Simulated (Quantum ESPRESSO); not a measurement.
# Magnetic state of CrBr2 from several starts, part 2 of 2

A self-consistent run ends on one state, which hangs on the start. Several orders of CrBr2 are started in Quantum ESPRESSO and their energies compared.

Quantum ESPRESSO 7.5; PBE with U = 3.5 eV on Cr d (ortho-atomic projectors); plane waves with GBRV 1.5 PBE potentials, no spin-orbit coupling.

So far, absolute magnetization (μB): step 2 (run 1, typed as ferro +) 4.26.

**3. Run 2, typed as antiferro q=(1/2,1/2,0) +−**

This order needs a doubled cell of 6 atoms. The wavevector q is in fractions of the reciprocal vectors of the crystal's primitive cell, as the cells of these inputs are built from it; moments change sign between cells as cos(2π q·R).

pw.in

```
&CONTROL
  calculation = 'scf'
  prefix = 'pwscf'
  outdir = './tmp'
  pseudo_dir = './pseudo'
  disk_io = 'nowf'
/
&SYSTEM
  ibrav = 0
  celldm(1) = 8
  nat = 6
  ntyp = 3
  ecutwfc = 40
  ecutrho = 280
  nbnd = 38
  occupations = 'smearing'
  smearing = 'fd'
  degauss = 0.00367493
  nspin = 2
  starting_magnetization(1) = 0.2143
  starting_magnetization(2) = -0.2143
  starting_magnetization(3) = 0
/
&ELECTRONS
  conv_thr = 1.2d-08
  electron_maxstep = 150
  mixing_beta = 0.3
/
ATOMIC_SPECIES
Cr1    51.9961 cr_pbe_v1.5.uspp.F.UPF
Cr2    51.9961 cr_pbe_v1.5.uspp.F.UPF
Br     79.9040 br_pbe_v1.4.uspp.F.UPF
CELL_PARAMETERS alat
   1.7690997093441   -0.8650481172817    0.0000000000000
   1.7690997093441    0.0000000000000    0.0000000000000
  -0.1716927205632    0.0000000000000    1.5273583845774
ATOMIC_POSITIONS crystal
Cr1     0.0000000000    0.0000000000    0.0000000000
Cr2     0.5000000000    0.0000000000    0.0000000000
Br      0.0000000000    0.6457740000    0.2332280000
Br      0.5000000000    0.6457740000    0.2332280000
Br      0.0000000000    0.3542260000    0.7667720000
Br      0.5000000000    0.3542260000    0.7667720000
K_POINTS automatic
5 10 6 0 0 0
HUBBARD {ortho-atomic}
U Cr1-3d 3.5000
U Cr2-3d 3.5000
```

On the command line:

```
$ OMP_NUM_THREADS=1 mpirun -n 4 pw.x -nk 4 -in pw.in > pw.out
```

What it wrote:

```text
[banner, memory and clock lines left out]
Program PWSCF v.7.5 starts

     Message from routine setup:
     using ibrav=0 with symmetry is DISCOURAGED, use correct ibrav instead

     bravais-lattice index     =            0
     lattice parameter (alat)  =       8.0000  a.u.
     unit-cell volume          =    1196.7502 (a.u.)^3
     number of atoms/cell      =            6
     number of atomic types    =            3
     number of electrons       =        56.00
     number of Kohn-Sham states=           38
     kinetic-energy cutoff     =      40.0000  Ry
     charge density cutoff     =     280.0000  Ry
     scf convergence threshold =      1.2E-08
     mixing beta               =       0.3000
     number of iterations used =            8  plain     mixing
     Exchange-correlation=  SLA  PW   PBX  PBC
                           (   1   4   3   4   0   0   0)
     Hubbard projectors: ortho-atomic
     Hubbard parameters of DFT+U (Dudarev formulation) in eV:
     U(Cr1-3d) =  3.5000
     U(Cr2-3d) =  3.5000

     Internal variables: lda_plus_u =T, lda_plus_u_kind = 0

     Internal variables: orbital_resolved =F, hub_pot_fix =F, apply_U = F

     celldm(1)=   8.000000  celldm(2)=   0.000000  celldm(3)=   0.000000
     celldm(4)=   0.000000  celldm(5)=   0.000000  celldm(6)=   0.000000

     crystal axes: (cart. coord. in units of alat)
               a(1) = (   1.769100  -0.865048   0.000000 )
               a(2) = (   1.769100   0.000000   0.000000 )
               a(3) = (  -0.171693   0.000000   1.527358 )

     reciprocal axes: (cart. coord. in units 2 pi/alat)
               b(1) = (  0.000000 -1.156005  0.000000 )
               b(2) = (  0.565259  1.156005  0.063542 )
               b(3) = ( -0.000000  0.000000  0.654725 )

     PseudoPot. # 1 for Cr read from file:
     cr_pbe_v1.5.uspp.F.UPF
     Pseudo is Ultrasoft + core correction, Zval = 14.0

     PseudoPot. # 2 for Cr read from file:
     cr_pbe_v1.5.uspp.F.UPF
     Pseudo is Ultrasoft + core correction, Zval = 14.0

     PseudoPot. # 3 for Br read from file:
     br_pbe_v1.4.uspp.F.UPF
     Pseudo is Ultrasoft + core correction, Zval =  7.0

     atomic species   valence    mass     pseudopotential
     Cr1              14.00    51.99610     Cr( 1.00)
     Cr2              14.00    51.99610     Cr( 1.00)
     Br                7.00    79.90400     Br( 1.00)

     Starting magnetic structure
     atomic species   magnetization
     Cr1             0.214
     Cr2            -0.214
     Br              0.000

      4 Sym. Ops., with inversion, found

   Cartesian axes

     site n.     atom                  positions (alat units)
         1        Cr1    tau(   1) = (   0.0000000   0.0000000   0.0000000  )
         2        Cr2    tau(   2) = (   0.8845499  -0.4325241   0.0000000  )
         3        Br     tau(   3) = (   1.1023950   0.0000000   0.3562227  )
         4        Br     tau(   4) = (   1.9869449  -0.4325241   0.3562227  )
         5        Br     tau(   5) = (   0.4950119   0.0000000   1.1711356  )
         6        Br     tau(   6) = (   1.3795618  -0.4325241   1.1711356  )

     number of k points=    96  Fermi-Dirac smearing, width (Ry)=  0.0037
                       cart. coord. in units 2pi/alat
        k(    1) = (   0.0000000   0.0000000   0.0000000), wk =   0.0033333
        k(    2) = (   0.0000000   0.0000000   0.1091209), wk =   0.0066667
        k(    3) = (   0.0000000   0.0000000   0.2182417), wk =   0.0066667
        k(    4) = (   0.0000000   0.0000000  -0.3273626), wk =   0.0033333
        k(    5) = (   0.0565259   0.1156005   0.0063542), wk =   0.0133333
        [... 91 further k-points ...]

     Dense  grid:    94721 G-vectors     FFT dimensions: (  90,  75,  72)

     Smooth grid:    40917 G-vectors     FFT dimensions: (  64,  60,  50)

     Check: negative core charge=   -0.000002
     Generating pointlists ...
     new r_m :   0.2480 (alat units)  1.9839 (a.u.) for type    1
     new r_m :   0.2480 (alat units)  1.9839 (a.u.) for type    2
     new r_m :   0.2480 (alat units)  1.9839 (a.u.) for type    3

     Initial potential from superposition of free atoms

     starting charge      53.9999, renormalised to      56.0000

     negative rho (up, down):  1.626E-03 1.626E-03

     STARTING HUBBARD OCCUPATIONS:

     =================== HUBBARD OCCUPATIONS ===================
     ------------------------ ATOM    1 ------------------------
     Tr[ns(  1)] (up, down, total) =   3.40000  0.00000  3.40000
     Atomic magnetic moment for atom   1 =   3.40000
     [... lines left out ...]
     ------------------------ ATOM    2 ------------------------
     Tr[ns(  2)] (up, down, total) =   0.00000  3.40000  3.40000
     Atomic magnetic moment for atom   2 =  -3.40000
     [... lines left out ...]
     Number of occupied Hubbard levels =    6.8000

     Atomic wfc used for Hubbard projectors are orthogonalized

     Starting wfcs are   36 randomized atomic wfcs +    2 random wfcs

     Self-consistent Calculation

     iteration #  1     ecut=    40.00 Ry     beta= 0.30
     Davidson diagonalization with overlap
     ethr =  1.00E-02,  avg # of iterations =  4.5

     =================== HUBBARD OCCUPATIONS ===================
     ------------------------ ATOM    1 ------------------------
     Tr[ns(  1)] (up, down, total) =   4.22801  0.22919  4.45720
     Atomic magnetic moment for atom   1 =   3.99882
     [... lines left out ...]
     ------------------------ ATOM    2 ------------------------
     Tr[ns(  2)] (up, down, total) =   0.22919  4.22808  4.45727
     Atomic magnetic moment for atom   2 =  -3.99889
     [... lines left out ...]
     Number of occupied Hubbard levels =    8.9145

     Threshold (ethr) on eigenvalues was too large:
     Diagonalizing with lowered threshold

     Davidson diagonalization with overlap
     ethr =  5.05E-04,  avg # of iterations =  2.2

     negative rho (up, down):  1.543E-03 1.544E-03

     total energy              =    -538.44786394 Ry
     estimated scf accuracy    <       0.32409256 Ry

     total magnetization       =     0.00 Bohr mag/cell
     absolute magnetization    =     8.47 Bohr mag/cell

     iteration #  2     ecut=    40.00 Ry     beta= 0.30
     Davidson diagonalization with overlap
     ethr =  5.79E-04,  avg # of iterations =  2.0

     negative rho (up, down):  2.083E-03 2.083E-03

     total energy              =    -538.50041070 Ry
     estimated scf accuracy    <       0.07891004 Ry

     total magnetization       =    -0.00 Bohr mag/cell
     absolute magnetization    =     8.33 Bohr mag/cell

     [... further iterations left out ...]

     iteration # 11     ecut=    40.00 Ry     beta= 0.30
     Davidson diagonalization with overlap
     ethr =  7.89E-10,  avg # of iterations =  3.0

     negative rho (up, down):  5.079E-03 5.079E-03

     total energy              =    -538.53044006 Ry
     estimated scf accuracy    <       0.00000004 Ry

     total magnetization       =     0.00 Bohr mag/cell
     absolute magnetization    =     8.51 Bohr mag/cell

     iteration # 12     ecut=    40.00 Ry     beta= 0.30
     Davidson diagonalization with overlap
     ethr =  7.09E-11,  avg # of iterations =  2.0

     negative rho (up, down):  5.080E-03 5.080E-03

     Magnetic moment per site  (integrated on atomic sphere of radius R)
     atom   1 (R=0.248)  charge= 12.0780  magn=  3.5968
     atom   2 (R=0.248)  charge= 12.0780  magn= -3.5968
     atom   3 (R=0.248)  charge=  4.8640  magn=  0.0588
     atom   4 (R=0.248)  charge=  4.8640  magn= -0.0588
     atom   5 (R=0.248)  charge=  4.8640  magn=  0.0588
     atom   6 (R=0.248)  charge=  4.8640  magn= -0.0588

     End of self-consistent calculation

     =================== HUBBARD OCCUPATIONS ===================
     ------------------------ ATOM    1 ------------------------
     Tr[ns(  1)] (up, down, total) =   4.21352  0.22326  4.43678
     Atomic magnetic moment for atom   1 =   3.99026
     [... lines left out ...]
     ------------------------ ATOM    2 ------------------------
     Tr[ns(  2)] (up, down, total) =   0.22326  4.21352  4.43678
     Atomic magnetic moment for atom   2 =  -3.99026
     [... lines left out ...]
     Number of occupied Hubbard levels =    8.8736

     Number of k-points >= 100: set verbosity='high' to print the bands.

     the Fermi energy is     4.4481 ev

!    total energy              =    -538.53044044 Ry
     estimated scf accuracy    <       0.00000001 Ry
     smearing contrib. (-TS)   =      -0.00000000 Ry
     internal energy E=F+TS    =    -538.53044044 Ry

     The total energy is F=E-TS. E is the sum of the following terms:
     one-electron contribution =    -347.65278025 Ry
     hartree contribution      =     188.71921657 Ry
     xc contribution           =    -149.91071383 Ry
     ewald contribution        =    -229.80619960 Ry
     Hubbard energy            =       0.12003668 Ry

     total magnetization       =    -0.00 Bohr mag/cell
     absolute magnetization    =     8.51 Bohr mag/cell

     convergence has been achieved in  12 iterations
```

Wall time 11 min (4 MPI ranks of Arm Neoverse N1, shared host); peak memory 1.7 GiB.

Spin moment in the atom's sphere by atom:

| atom | spin moment in the atom's sphere (μB) |
| --- | --- |
| Cr1 | 3.60 |
| Cr2 | -3.60 |
| Br3 | 0.06 |
| Br4 | -0.06 |
| Br5 | 0.06 |
| Br6 | -0.06 |

This step gave:

```yaml
smearing_term_ts: 1.99e-11 eV
magnetization: 0 μB
absolute_magnetization: 8.513 μB
final_state: antiferromagnetic
```

**4. Run 3, typed as antiferro q=(0,1/2,0) +−**

This order needs a doubled cell of 6 atoms.

pw.in

```
&CONTROL
  calculation = 'scf'
  prefix = 'pwscf'
  outdir = './tmp'
  pseudo_dir = './pseudo'
  disk_io = 'nowf'
/
&SYSTEM
  ibrav = 0
  celldm(1) = 8
  nat = 6
  ntyp = 3
  ecutwfc = 40
  ecutrho = 280
  nbnd = 38
  occupations = 'smearing'
  smearing = 'fd'
  degauss = 0.00367493
  nspin = 2
  starting_magnetization(1) = 0.2143
  starting_magnetization(2) = -0.2143
  starting_magnetization(3) = 0
/
&ELECTRONS
  conv_thr = 1.2d-08
  electron_maxstep = 150
  mixing_beta = 0.3
/
ATOMIC_SPECIES
Cr1    51.9961 cr_pbe_v1.5.uspp.F.UPF
Cr2    51.9961 cr_pbe_v1.5.uspp.F.UPF
Br     79.9040 br_pbe_v1.4.uspp.F.UPF
CELL_PARAMETERS alat
   0.8845498546720   -0.4325240586408    0.0000000000000
   1.7690997093441    0.8650481172817    0.0000000000000
  -0.1716927205632    0.0000000000000    1.5273583845774
ATOMIC_POSITIONS crystal
Cr1     0.0000000000    0.0000000000    0.0000000000
Cr2     0.0000000000    0.5000000000    0.0000000000
Br      0.6457740000    0.3228870000    0.2332280000
Br      0.6457740000    0.8228870000    0.2332280000
Br      0.3542260000    0.1771130000    0.7667720000
Br      0.3542260000    0.6771130000    0.7667720000
K_POINTS automatic
10 5 6 0 0 0
HUBBARD {ortho-atomic}
U Cr1-3d 3.5000
U Cr2-3d 3.5000
```

What it wrote:

```text
     [... lines left out ...]
Program PWSCF v.7.5 starts
     [... lines left out ...]
     number of atoms/cell      =            6
     [... lines left out ...]
     number of electrons       =        56.00
     number of Kohn-Sham states=           38
     kinetic-energy cutoff     =      40.0000  Ry
     charge density cutoff     =     280.0000  Ry
     scf convergence threshold =      1.2E-08
     [... lines left out ...]
      2 Sym. Ops., with inversion, found
     [... lines left out ...]
     number of k points=   152  Fermi-Dirac smearing, width (Ry)=  0.0037
     [... lines left out ...]
     iteration # 13     ecut=    40.00 Ry     beta= 0.30
     [... lines left out ...]
     Magnetic moment per site  (integrated on atomic sphere of radius R)
     atom   1 (R=0.248)  charge= 12.0774  magn=  3.5886
     atom   2 (R=0.248)  charge= 12.0774  magn= -3.5886
     atom   3 (R=0.248)  charge=  4.8644  magn= -0.0103
     atom   4 (R=0.248)  charge=  4.8644  magn=  0.0103
     atom   5 (R=0.248)  charge=  4.8644  magn=  0.0103
     atom   6 (R=0.248)  charge=  4.8644  magn= -0.0103
     [... lines left out ...]
     Tr[ns(  1)] (up, down, total) =   4.21309  0.22530  4.43839
     [... lines left out ...]
     Tr[ns(  2)] (up, down, total) =   0.22531  4.21309  4.43840
     [... lines left out ...]
     the Fermi energy is     4.5375 ev
!    total energy              =    -538.53004584 Ry
     estimated scf accuracy    <          9.6E-09 Ry
     smearing contrib. (-TS)   =      -0.00000000 Ry
     [... lines left out ...]
     total magnetization       =    -0.00 Bohr mag/cell
     absolute magnetization    =     8.46 Bohr mag/cell
     convergence has been achieved in  13 iterations
```

Wall time 11 min (4 MPI ranks); peak memory 1.9 GiB; 42 min of CPU time.

Spin moment in the atom's sphere by atom:

| atom | spin moment in the atom's sphere (μB) |
| --- | --- |
| Cr1 | 3.59 |
| Cr2 | -3.59 |
| Br3 | -0.01 |
| Br4 | 0.01 |
| Br5 | 0.01 |
| Br6 | -0.01 |

Numbers from this step:

| Quantity | Value |
| --- | --- |
| smearing term TS | 1.19e-10 eV |
| magnetization | 0 μB |
| absolute magnetization | 8.456 μB |
| final state | antiferromagnetic |

**5. Energies of the orders**

An order is kept where moments of 0.15 μB or more survive with the typed signs; meshes match where a doubled cell samples the same k points as the first cell.

Orders:

| start | final state | typed order kept | energy over the lowest (meV a seeded atom) | largest site moment (μB) | net moment (μB a cell of the first run) | mesh matched | CPU time (s) |
| --- | --- | --- | --- | --- | --- | --- | --- |
| ferro + | ferromagnetic | yes | 5.783 | 3.602 | 4 | yes | 726.2 |
| antiferro q=(1/2,1/2,0) +- | antiferromagnetic | yes | 0 | 3.597 | 0 | yes | 2526 |
| antiferro q=(0,1/2,0) +- | antiferromagnetic | yes | 2.684 | 3.589 | 0 | yes | 2523 |

**6. A Heisenberg model**

E = −Σ J e·e over ordered pairs of unit vectors, so each pair counts twice. As many shells are taken as there are differences of energy, so the couplings are solved for and no residual tests the model; further shells are folded in, and shells whose pairs keep their relative signs in all orders cancel and are not probed. Couplings from the energies:

| pair | distance (Å) | neighbours an atom | J (meV) |
| --- | --- | --- | --- |
| Cr-Cr | 3.662 | 2 | -0.05181 |
| Cr-Cr | 4.168 | 4 | -0.7229 |

**7. Occupations of the corrected shells in the lowest state**

Occupations of the Hubbard shells:

| block | type | shell | spin | electrons | occupation numbers |
| --- | --- | --- | --- | --- | --- |
| 1 | Cr1 | 3d | up | 4.213 | 0.277 0.975 0.987 0.987 0.988 |
| 1 | Cr1 | 3d | down | 0.2233 | 0.015 0.017 0.023 0.037 0.132 |
| 2 | Cr2 | 3d | up | 0.2233 | 0.015 0.017 0.023 0.037 0.132 |
| 2 | Cr2 | 3d | down | 4.213 | 0.277 0.975 0.987 0.987 0.988 |

**8. Results**

```json
{
  "lowest state found": "antiferromagnetic (from antiferro q=(1/2,1/2,0) +-)",
  "largest site moment": "3.60 μB",
  "next state with moments": "antiferromagnetic, 2.68 meV a seeded atom higher",
  "J of the weightiest shell (Cr-Cr, 4.17 Å; E = −Σ J e·e, ordered pairs)": "-0.723 meV"
}
```

In words: The two lowest states lie so close that the mesh, the smearing, the functional or spin–orbit coupling could swap them. The largest moment changes by 0.36 % between the kept orders, as for well localised moments. Only these 3 starts were compared; other wavevectors, canted and longer-period orders were not.

[Logs and program files are shortened in this print: banners, set-up blocks, solver, clock and traceback lines can be left out without a mark of their own.]

[Logs are printed without paths, hosts, clocks, repeated set-up lines and the standing remarks that a program may print on its own settings, such as how far it seeks lower states.]

[Hosts, paths, dates, database ids (printed as entryN), source tags and the programs' standing remarks are cut or masked in the printed files.]

[Where a cell is said to come from a database of computed structures, the database is the Materials Project.]
